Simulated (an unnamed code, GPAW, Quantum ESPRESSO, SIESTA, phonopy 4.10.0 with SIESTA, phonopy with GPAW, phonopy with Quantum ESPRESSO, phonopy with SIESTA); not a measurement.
# PbSe (Clausthalite): modes at Γ in several programs, part 2 of 2

Wanted: relaxed cell and Γ modes of PbSe (Clausthalite), from more than one program.

Quantum ESPRESSO 7.5; DFT LDA, plane waves, GBRV ultrasoft pseudopotentials (first level; the others are named where they enter).

So far, highest optical zone-centre mode (no LO-TO term) (cm⁻¹): step 5 (force constants by phonopy, Quantum ESPRESSO LDA (own cell)) 56.2; step 8 (from forces to phonons, GPAW LDA (own cell)) 54.1.

## 11. Displaced cells, SIESTA LDA DZP (own cell)

The input, forces.py:

```python
import os
import numpy as np
from ase.io import read, write
from ase.units import Rydberg
from ase.calculators.siesta import Siesta
from ase.calculators.siesta.parameters import Species
from glob import glob

def calculator(label):
    return Siesta(label='siesta', directory=label, command='mpirun -n 4 siesta < PREFIX.fdf > PREFIX.out', xc='PW92', basis_set='DZP',
                  energy_shift=0.005 * Rydberg, mesh_cutoff=800 * Rydberg, spin='non-polarized', pseudo_path=os.path.abspath('pseudo'), symlink_pseudos=True,
                  species=[Species(symbol=e, basis_set='DZP', pseudopotential=e + '.psml') for e in ['Pb', 'Se']],
                  fdf_arguments={'kgrid.MonkhorstPack': ['10 0 0 0.0', '0 10 0 0.0', '0 0 10 0.0'], 'SCF.DM.Tolerance': 1e-6, 'MaxSCFIterations': 200, 'SCF.MustConverge': True,
                                 'ElectronicTemperature': '0.1 eV', 'SCF.Mixer.Weight': 0.2, 'SCF.Mixer.History': 8, 'Diag.ParallelOverK': True,
                                 'Grid.CellSampling': ['0.5 0.5 0.0', '0.5 0.0 0.5', '0.0 0.5 0.5']})

forces = []
for name in sorted(glob('POSCAR-*')):
    atoms = read(name, format='vasp')
    atoms.calc = calculator(name.replace('POSCAR', 'disp'))
    forces.append(atoms.get_forces())
    print(name, 'energy', round(atoms.get_potential_energy(), 6), 'eV  largest force', round(float(abs(forces[-1]).max()), 5), 'eV/A', flush=True)
np.save('forces.npy', np.array(forces))
```

The input, POSCAR:

```
Pb Se
 1.0000000000000000
     0.0000000000000000    3.0466823999999999    3.0466824000000003
     3.0466823999999999    0.0000000000000000    3.0466823999999999
     3.0466823999999999    3.0466823999999995    0.0000000000000000
 Pb  Se 
   1   1
Direct
  0.0000000000000000  0.0000000000000000  0.0000000000000000
  0.5000000000000000  0.4999999999999998  0.5000000000000001
```

The input, displace.py:

```python
import phonopy
from phonopy.interface.calculator import read_crystal_structure, write_supercells_with_displacements

cell, info = read_crystal_structure('POSCAR', interface_mode='vasp')
ph = phonopy.Phonopy(cell, supercell_matrix=[1, 1, 1], primitive_matrix='P')
ph.generate_displacements(distance=0.02)
write_supercells_with_displacements('vasp', ph.supercell, ph.supercells_with_displacements)
ph.save('phonopy_disp.yaml')
print(len(ph.supercells_with_displacements), 'displaced supercells of', len(ph.supercell), 'atoms')
```

The run is started by

```
> python displace.py
> python forces.py
```

Numbers from this step:

```yaml
net_force_left_over_by_displaced_cell: 2.00e-5, 9.00e-5 eV/Å
```

The largest force component is 0.023 eV/Å.

## 12. Force constants by phonopy, SIESTA LDA DZP (own cell)

The input, phonons.py:

```python
import numpy as np
import phonopy

ph = phonopy.load('phonopy_disp.yaml', produce_fc=False, is_nac=False)
f = np.load('forces.npy')
ph.forces = f - f.mean(axis=1, keepdims=True)
ph.produce_force_constants()
ph.symmetrize_force_constants()
ph.run_qpoints([[0, 0, 0]])
print('THz', np.round(ph.qpoints.frequencies[0], 3))
ph.set_irreps([0, 0, 0], degeneracy_tolerance=0.05)
ph.show_irreps()
```

The run is started by

```
> python phonons.py
```

Worked out from the results:

```
highest optical zone-centre mode (no LO-TO term) : 87.12 cm⁻¹
lowest optical zone-centre mode                  : 87.12 cm⁻¹
```

No LO-TO term; unit eigenvectors of the mass-weighted matrix. Modes at Γ, with each element's share of the kinetic energy:

| mode | frequency (cm⁻¹) | symmetry | Pb % | Se % |
| --- | --- | --- | --- | --- |
| 1 | 0.0 | T1u | 72 | 28 |
| 2 | 0.0 | T1u | 72 | 28 |
| 3 | 0.0 | T1u | 72 | 28 |
| 4 | 87.1 | T1u | 28 | 72 |
| 5 | 87.1 | T1u | 28 | 72 |
| 6 | 87.1 | T1u | 28 | 72 |

The highest optical mode goes from 56 cm⁻¹ in the first level to 87 cm⁻¹, in a cell 2.9 % larger, far more than the cell should explain.

## 13. Side by side: Quantum ESPRESSO LDA GBRV ultrasoft 40 (own cell) and SIESTA LDA DZP (own cell)

Numbers from this step:

```
root-mean-square difference : 30.91 cm⁻¹
largest difference          : 30.91 cm⁻¹
```

Optical modes, paired by symmetry label. Frequencies side by side, by row:

| q (reciprocal lattice) | mode | Quantum ESPRESSO LDA GBRV ultrasoft 40 (own cell) (cm⁻¹) | SIESTA LDA DZP (own cell) (cm⁻¹) |
| --- | --- | --- | --- |
| 0 0 0 | 4 | 56.21 | 87.12 |
| 0 0 0 | 5 | 56.21 | 87.12 |
| 0 0 0 | 6 | 56.21 | 87.12 |

The largest difference on the solved modes is 30.9 cm⁻¹, 55 % of the first level's highest frequency, on a mode that goes from 56 to 87 cm⁻¹. With one functional a miss of this size is no scatter between programs: it points to the atomic-orbital basis or the pseudopotentials of the second run.

## 14. All levels side by side

Results are set side by side.

Optical modes at the zone centre, no LO-TO term. Levels:

| level | volume (Å³/atom) | highest (cm⁻¹) | median (cm⁻¹) | lowest optical (cm⁻¹) | imaginary modes |
| --- | --- | --- | --- | --- | --- |
| Quantum ESPRESSO LDA GBRV ultrasoft 40 (own cell) | 27.5 | 56.2 | 56.2 | 56.2 | 0 |
| GPAW LDA 600 (own cell) | 27.45 | 54.1 | 54.1 | 54.1 | 0 |
| SIESTA LDA DZP (own cell) | 28.28 | 87.1 | 87.1 | 87.1 | 0 |

The highest mode spans 54.1 to 87.1 cm⁻¹ over the rows.

## 15. Results

```yaml
space_group_after_relaxation: Fm-3m
highest_and_lowest_optical_mode_quantum_espresso_lda_gbrv_ultrasoft_40_own_cell: 56 and 56 cm⁻¹
highest_and_lowest_optical_mode_gpaw_lda_600_own_cell: 54 and 54 cm⁻¹
highest_and_lowest_optical_mode_siesta_lda_dzp_own_cell: 87 and 87 cm⁻¹
highest_optical_zone_centre_mode_no_lo_to_term_first_level: 56.2 cm⁻¹
```

In words: With Quantum ESPRESSO LDA the optical modes of PbSe (Clausthalite) at the zone centre lie at 56 cm⁻¹, so it is stable at Γ. Without the LO-TO term the highest polar mode is the transverse one. Each in its own relaxed cell, GPAW LDA 600 misses Quantum ESPRESSO LDA GBRV ultrasoft 40 by 3.8 %, and SIESTA LDA DZP, the farthest, misses it by 55 % of its highest frequency (root mean square). GPAW LDA 600 (own cell) and SIESTA LDA DZP (own cell) stand 59 % apart by the same measure. Where modes are paired by rank, a crossing of modes can hide larger changes than these shares show. No row of the table has an imaginary mode at the zone centre; other wavevectors were not solved. No LO-TO term was added to the displaced-cell results, so polar modes near Γ lack their splitting. These are harmonic frequencies at zero temperature: anharmonic shifts and linewidths and thermal expansion are left out. Spin-orbit coupling is left out, which can matter for the heavy elements here. The unnamed code's run uses PAW files made for PBE under another functional. The electrons are smeared by 0.1 eV in the forces, which acts like an electron temperature; in a metal or semimetal, modes can move by several per cent with it and with the k mesh.

[Host names and launcher messages were left out of these logs when they were recorded.]

[Logs are printed without paths, hosts, clocks, repeated set-up lines and the standing remarks that a program may print on its own settings, such as how far it seeks lower states.]

[Hosts, paths, dates, database ids (printed as entryN), source tags and the programs' standing remarks are cut or masked in the printed files.]
